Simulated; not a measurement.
# Carriers in Ga2O3, part 3 of 4

How do electrons and holes move in Ga2O3? Find the band edges, their curvature and the transport coefficients against doping.

DFT PBEsol, scalar-relativistic, plane waves, PAW; PAW set soft_1.

So far, gap on the ground-state mesh (eV): step 2 (a first look on a coarse mesh) 2.35; step 3 (relaxing cell and atoms, k-mesh 8×8×4, smearing width 0.02 eV) 2.23.

### Step 5. Bands over the whole zone

A mesh of 8×8×6 points at fixed density shows where the extrema lie and feeds the interpolation.

input.yaml reads:

```yaml
crystal:
  lattice:
    - [6.1391274865, -1.5236898584, 0.0085403048]
    - [6.1391274865, 1.5236898584, 0.0085403048]
    - [-1.3854047409, 0.0, 5.6424815482]
  atoms:
    - { symbol: Ga, position: [0.0904513495, 0.0904513495, 0.795258927] }
    - { symbol: Ga, position: [0.9095486505, 0.9095486505, 0.204741073] }
    - { symbol: Ga, position: [0.6587622986, 0.6587622986, 0.3144113214] }
    - { symbol: Ga, position: [0.3412377014, 0.3412377014, 0.6855886786] }
    - { symbol: O, position: [0.1652468084, 0.1652468084, 0.1094465284] }
    - { symbol: O, position: [0.8347531916, 0.8347531916, 0.8905534716] }
    - { symbol: O, position: [0.173232955, 0.173232955, 0.5627866135] }
    - { symbol: O, position: [0.826767045, 0.826767045, 0.4372133865] }
    - { symbol: O, position: [0.4962597409, 0.4962597409, 0.255961855] }
    - { symbol: O, position: [0.5037402591, 0.5037402591, 0.744038145] }
kpoints:
  mp_grid: { grid: [8, 8, 4] }
  band_path:
    path:
      - [[0.0, 0.0, 0.0], [-0.26631722, 0.26631722, 0.0]]
      - [[-0.73368278, -0.26631722, 0.0], [-0.5, -0.5, 0.0], [0.0, 0.0, 0.0], [-0.5, -0.5, 0.5], [-0.74185855, -0.25814145, 0.5]]
      - [[-0.25814145, 0.25814145, 0.5], [0.0, 0.0, 0.5], [0.0, 0.0, 0.0]]
      - [[-0.5, 0.0, 0.5], [0.0, 0.0, 0.0], [-0.5, 0.0, 0.0]]
    npoints: 8
hamiltonian:
  xc: pbesol
  pseudopotentials: { kind: paw, paw: { folder: soft_1 }, xc_functional: pbe }
scf:
  occupations: { method: gaussian, width: 0.01 }
  n_extra_bands: 16
output:
  eigenvalues: true
  boltztrap: { nscf_kmesh: [8, 8, 6] }
basis:
  ecutwfc: 600.0
checkpoint:
  read: start.run
  write: ck
  compress: false
  write_wavefunctions: false
  write_every: 100000
```

Started as:

```sh
$ dft run input.yaml --threads 8 --pin off --max-ram 16384MiB --backend cpu --events-out ev --progress --plain --runs-dir out
```

Numbers of over 12 decimals in the logs are rounded to 6 here.

The program printed:

```text
Warning: checkpoint.read: basis.xc_grid differs: saved 2, current 1 (points along each axis for each point of the dense box; where the key is left out runs that use forces, runs that use the stress, dielectric runs by a finite field, finite-displacement phonons, runs of phonons.displacement_patterns under a GGA or a meta-GGA, phonons by method: dfpt, dielectric runs by the response, runs on support functions, runs on [...]
[...]
Crystal: 10 atoms, lattice volume = 105.597 Å³
Basis set: ecut = 600 eV, 3507 PW (Γ), FFT grids on a1−a2, a2, a3
Bands: 60, of which v1, the nominal top of the filled ones, is band 44 counted from 1 (43 counted from 0)
Symmetry: 4 space group operations
[...]
k-points: 78 of 256
[...]
SCF iter   2: F=-18341.897012 eV  HF=-18341.897012 eV  |F-HF|=2.91e-11  |Δ(HF+E_count)|=   1.74e-8  Δρ=2.22e-7  dr2=2.36e-11  ethr=1.00e-12  ⟨swp⟩=4.7  Hψ=13478  notcnv=0
SCF 1 converged in 2 iterations: F = -18341.897012 eV  dr2 = 2.36e-11
[...]
NSCF: frozen V_eff on 76 k-points
[...]
SCF converged after 2 iterations
Free energy (F): -18341.897012 eV
[...]
Internal energy: -18341.897012 eV  (E = F + TS)
E sigma→0 (E₀):  -18341.897012 eV
Fermi energy:    9.013810 eV
[...]
--- Band table (eV; the first three rows and the last of 78) ---
  k-point 0: bands = [... 40 lower, 7.2215, 7.4086, 7.6070, 7.8824, 10.1302, 13.4399, 14.4467, 14.4852, ... 12 higher]
  k-point 1: bands = [... 40 lower, 7.2371, 7.3245, 7.4204, 7.6307, 11.0810, 13.6080, 14.2530, 14.6546, ... 12 higher]
  k-point 2: bands = [... 40 lower, 7.2290, 7.2509, 7.3908, 7.5934, 12.5139, 12.6491, 14.4691, 14.9442, ... 12 higher]
  k-point 77: bands = [... 40 lower, 7.2420, 7.2826, 7.3029, 7.8885, 12.9260, 13.0563, 13.9765, 14.2789, ... 12 higher]
```

Run time: 14 s. Hardware: 8 threads of Arm Neoverse V1, shared host; peak memory 1.1 GiB.

Electronic bands along the path, in eV, zero at the Fermi level of the run; v1 is the highest filled band, c1 the lowest empty one:

```
     point     v4     v3     v2     v1    c1    c2    c3    c4
         Γ  -1.79  -1.60  -1.41  -1.13  1.12  4.43  5.43  5.47
   halfway  -2.19  -1.83  -1.74  -1.15  3.62  5.07  5.78  6.63
         C  -1.99  -1.87  -1.60  -1.22  4.50  5.18  5.66  5.85
jump to C2  -1.99  -1.87  -1.60  -1.22  4.50  5.18  5.66  5.85
   halfway  -1.97  -1.72  -1.59  -1.20  4.11  4.18  5.44  6.12
        Y2  -1.80  -1.80  -1.53  -1.27  3.31  3.55  4.53  5.29
   halfway  -1.81  -1.79  -1.70  -1.19  1.99  4.25  4.98  5.42
         Γ  -1.79  -1.60  -1.41  -1.13  1.12  4.43  5.43  5.47
   halfway  -1.82  -1.73  -1.65  -1.20  2.36  4.39  5.21  5.51
        M2  -1.77  -1.73  -1.71  -1.12  3.91  4.04  4.96  5.26
   halfway  -2.01  -1.96  -1.77  -1.24  5.03  5.11  5.87  6.20
         D  -2.25  -2.02  -1.98  -1.75  5.65  5.72  6.39  6.77
jump to D2  -2.25  -2.02  -1.98  -1.75  5.65  5.72  6.39  6.77
   halfway  -2.22  -1.94  -1.53  -1.53  4.59  4.74  6.63  6.88
         A  -1.78  -1.76  -1.62  -1.42  3.50  3.63  5.46  5.93
   halfway  -1.78  -1.69  -1.59  -1.38  2.07  4.59  5.24  5.64
         Γ  -1.79  -1.60  -1.41  -1.13  1.12  4.43  5.43  5.47
jump to L2  -2.22  -2.18  -1.86  -1.77  5.63  5.67  6.55  6.74
   halfway  -2.16  -1.96  -1.54  -1.41  3.87  5.22  6.09  6.71
         Γ  -1.79  -1.60  -1.41  -1.13  1.12  4.43  5.43  5.47
   halfway  -2.17  -1.86  -1.64  -1.15  3.47  5.03  5.69  6.71
        V2  -1.88  -1.84  -1.59  -1.23  4.37  5.24  5.96  6.21
```

On this path the gap is indirect, 2.23 eV, with the valence top between M2 and D and the conduction bottom at Γ. The least direct gap is 2.25 eV.

### Step 6. Locating the extrema

An extremum need not lie on a mesh point. Small steps around each candidate give slope and curvature, and a Newton step moves towards the true extremum.

input.yaml, the sections that differ from step 5:

```yaml
kpoints:
  mp_grid: { grid: [8, 8, 4] }
output:
  eigenvalues: true
  eigenstates:
    kpoints:
      - [0.375, -0.5, -0.5]
      - [0.465637384, -0.409362616, -0.520453959]
      - [0.352504415, -0.477504415, -0.5]
      - [0.375126088, -0.499873912, -0.41669504]
      - [0.423183529, -0.42000291, -0.514463133]
      - [0.45499709, -0.451816471, -0.514463133]
      - [0.439179467, -0.435820533, -0.455557631]
      - [0.439001151, -0.435998849, -0.573368635]
      - [0.359182377, -0.484004062, -0.441094498]
      - [0.359004062, -0.484182377, -0.558905502]
      - [0.284362616, -0.590637384, -0.479546041]
      - [0.397495585, -0.522495585, -0.5]
      - [0.374873912, -0.500126088, -0.58330496]
      - [0.326816471, -0.57999709, -0.485536867]
      - [0.29500291, -0.548183529, -0.485536867]
      - [0.310820533, -0.564179467, -0.544442369]
      - [0.310998849, -0.564001151, -0.426631365]
      - [0.390817623, -0.515995938, -0.558905502]
      - [0.390995938, -0.515817623, -0.441094498]
# crystal, hamiltonian, scf, basis, checkpoint: as in step 5
```

The program printed:

```text
[...]
Crystal: 10 atoms, lattice volume = 105.597 Å³
Basis set: ecut = 600 eV, 3507 PW (Γ), FFT grids on a1−a2, a2, a3
Bands: 60, of which v1, the nominal top of the filled ones, is band 44 counted from 1 (43 counted from 0)
Symmetry: 4 space group operations
[...]
k-points: 78 of 256
[...]
SCF iter   2: F=-18341.897012 eV  HF=-18341.897012 eV  |F-HF|=2.91e-11  |Δ(HF+E_count)|=   1.74e-8  Δρ=2.22e-7  dr2=2.36e-11  ethr=1.00e-12  ⟨swp⟩=4.7  Hψ=13478  notcnv=0
SCF 1 converged in 2 iterations: F = -18341.897012 eV  dr2 = 2.36e-11
[...]
SCF converged after 2 iterations
Free energy (F): -18341.897012 eV
[...]
Internal energy: -18341.897012 eV  (E = F + TS)
E sigma→0 (E₀):  -18341.897012 eV
Fermi energy:    9.013810 eV
[...]
--- Band table (eV; the first three rows and the last of 78) ---
  k-point 0: bands = [... 40 lower, 7.2215, 7.4086, 7.6070, 7.8824, 10.1302, 13.4399, 14.4467, 14.4852, ... 12 higher]
  k-point 1: bands = [... 40 lower, 7.2371, 7.3245, 7.4204, 7.6307, 11.0810, 13.6080, 14.2530, 14.6546, ... 12 higher]
  k-point 2: bands = [... 40 lower, 7.2290, 7.2509, 7.3908, 7.5934, 12.5139, 12.6491, 14.4691, 14.9442, ... 12 higher]
  k-point 77: bands = [... 40 lower, 7.2420, 7.2826, 7.3029, 7.8885, 12.9260, 13.0563, 13.9765, 14.2789, ... 12 higher]
```

Wall time 5.9 s (8 threads); peak memory 1.1 GiB; 44 s of CPU time.

### Step 7. Locating the extrema

input.yaml, the sections that differ from step 6:

```yaml
output:
  eigenvalues: true
  eigenstates:
    kpoints:
      - [0.449461975, -0.451843988, -0.478092514]
      - [0.479674437, -0.421631527, -0.4849105]
      - [0.441963447, -0.44434546, -0.478092514]
      - [0.449504004, -0.451801959, -0.450324194]
      - [0.465523151, -0.425178292, -0.482913558]
      - [0.476127672, -0.435782812, -0.482913558]
      - [0.470855131, -0.430450833, -0.463278391]
      - [0.470795692, -0.430510271, -0.502548726]
      - [0.444189434, -0.446512009, -0.458457347]
      - [0.444129996, -0.446571447, -0.497727681]
      - [0.419249514, -0.48205645, -0.471274528]
      - [0.456960503, -0.459342517, -0.478092514]
      - [0.449419946, -0.451886018, -0.505860834]
      - [0.433400799, -0.478509685, -0.47327147]
      - [0.422796278, -0.467905165, -0.47327147]
      - [0.428068819, -0.473237144, -0.492906637]
      - [0.428128258, -0.473177706, -0.453636302]
      - [0.454734516, -0.457175968, -0.497727681]
      - [0.454793954, -0.457116529, -0.458457347]
# crystal, kpoints, hamiltonian, scf, basis, checkpoint: as in step 6
```

The program printed:

```text
[...]
Crystal: 10 atoms, lattice volume = 105.597 Å³
Basis set: ecut = 600 eV, 3507 PW (Γ), FFT grids on a1−a2, a2, a3
Bands: 60, of which v1, the nominal top of the filled ones, is band 44 counted from 1 (43 counted from 0)
Symmetry: 4 space group operations
[...]
k-points: 78 of 256
[...]
--- Band table (eV; the first three rows and the last of 78) ---
  k-point 0: bands = [... 40 lower, 7.2215, 7.4086, 7.6070, 7.8824, 10.1302, 13.4399, 14.4467, 14.4852, ... 12 higher]
  k-point 1: bands = [... 40 lower, 7.2371, 7.3245, 7.4204, 7.6307, 11.0810, 13.6080, 14.2530, 14.6546, ... 12 higher]
  k-point 2: bands = [... 40 lower, 7.2290, 7.2509, 7.3908, 7.5934, 12.5139, 12.6491, 14.4691, 14.9442, ... 12 higher]
  k-point 77: bands = [... 40 lower, 7.2420, 7.2826, 7.3029, 7.8885, 12.9260, 13.0563, 13.9765, 14.2789, ... 12 higher]
[key lines of the parts left out:]
SCF converged after 2 iterations
Free energy (F): -18341.897012 eV
Fermi energy:    9.013810 eV
```

Run time: 5.8 s. Hardware: 8 threads; peak memory 1.1 GiB; 44 s of CPU time.

### Step 8. Effective masses

The curvature is taken from levels at small steps around each extremum, in 13 directions and at two step lengths.

input.yaml, the sections that differ from step 7:

```yaml
output:
  eigenvalues: true
  eigenstates:
    kpoints:
      - [0.0, 0.0, 0.0]
      - [0.00781658, 0.00781658, -0.001763952]
      - [-0.001940022, 0.001940022, 0.0]
      - [1.0874e-05, 1.0874e-05, 0.007184231]
      - [0.004155354, 0.006898959, -0.001247302]
      - [0.006898959, 0.004155354, -0.001247302]
      - [0.005534846, 0.005534846, 0.003832716]
      - [0.005519468, 0.005519468, -0.006327321]
      [... 151 more points cut here ...]
# crystal, kpoints, hamiltonian, scf, basis, checkpoint: as in step 7
```

The program printed:

```text
[...]
Crystal: 10 atoms, lattice volume = 105.597 Å³
Basis set: ecut = 600 eV, 3507 PW (Γ), FFT grids on a1−a2, a2, a3
Bands: 60, of which v1, the nominal top of the filled ones, is band 44 counted from 1 (43 counted from 0)
Symmetry: 4 space group operations
[...]
k-points: 78 of 256
[...]
SCF iter   2: F=-18341.897012 eV  HF=-18341.897012 eV  |F-HF|=2.91e-11  |Δ(HF+E_count)|=   1.74e-8  Δρ=2.22e-7  dr2=2.36e-11  ethr=1.00e-12  ⟨swp⟩=4.7  Hψ=13478  notcnv=0
SCF 1 converged in 2 iterations: F = -18341.897012 eV  dr2 = 2.36e-11
[...]
SCF converged after 2 iterations
Free energy (F): -18341.897012 eV
[...]
Internal energy: -18341.897012 eV  (E = F + TS)
E sigma→0 (E₀):  -18341.897012 eV
Fermi energy:    9.013810 eV
[...]
--- Band table (eV; the first three rows and the last of 78) ---
  k-point 0: bands = [... 40 lower, 7.2215, 7.4086, 7.6070, 7.8824, 10.1302, 13.4399, 14.4467, 14.4852, ... 12 higher]
  k-point 1: bands = [... 40 lower, 7.2371, 7.3245, 7.4204, 7.6307, 11.0810, 13.6080, 14.2530, 14.6546, ... 12 higher]
  k-point 2: bands = [... 40 lower, 7.2290, 7.2509, 7.3908, 7.5934, 12.5139, 12.6491, 14.4691, 14.9442, ... 12 higher]
  k-point 77: bands = [... 40 lower, 7.2420, 7.2826, 7.3029, 7.8885, 12.9260, 13.0563, 13.9765, 14.2789, ... 12 higher]
```

Run time: 14 s. Hardware: 8 threads; peak memory 1.2 GiB.

This step gave:

```yaml
gap: 2.224 eV
least_direct_gap_at_the_extrema: 2.248 eV
```

Principal masses from central differences at 0.008 and 0.03 1/Å; none where several bands meet, where no mass tensor could be fitted or where the gap at the point is too small for a parabola. Band extrema:

```
      band              point      k1       k2       k3  valleys in the zone  degeneracy  E - E_VBM (eV)  direct gap there (eV)  m1 (m_e)  m2 (m_e)  m3 (m_e)  DOS mass of one valley (m_e)  conductivity mass (m_e)  non-parabolicity (1/eV)
conduction                  Γ       0        0        0                    1           1           2.224                  2.248      0.22     0.229     0.241                          0.23                     0.23                        -
   valence  (-0.55,-0.45,0.5)  0.4503  -0.4495  -0.4998                    2           1               0                  5.312      3.01      3.33      4.44                          3.54                      3.5                        -
   valence                  Γ       0        0        0                    1           1         -0.0236                  2.248         -         -         -                             -                        -                        -
```

Cartesian directions of the cell. Directional masses, by row:

```
      band              point  branch from the edge  offset from the edge (eV)  m along 100 (m_e)  m along 010 (m_e)  m along 001 (m_e)  m along 110 (m_e)  m along 101 (m_e)  m along 011 (m_e)  m along 111 (m_e)
conduction                  Γ                     1                          0              0.228              0.241              0.221              0.234              0.228               0.23              0.232
   valence  (-0.55,-0.45,0.5)                     1                          0               3.02               3.33               4.42               3.17               3.76               3.81                3.6
   valence                  Γ                     1                          0               1.73                  -              0.325               3.52               1.23              0.661               1.84
```

The refined gap is 2.224 eV, 9 meV under the value on the ground-state mesh, which misses an extremum.

(Part 3 of 4 ends here.)

[Launcher and loader lines and one remark on files are left out of these logs.]

[Logs are printed without paths, hosts, clocks, repeated set-up lines and the standing remarks that a program may print on its own settings, such as how far it seeks lower states.]

[Hosts, paths, dates, database ids (printed as entryN), source tags and the programs' standing remarks are cut or masked in the printed files.]
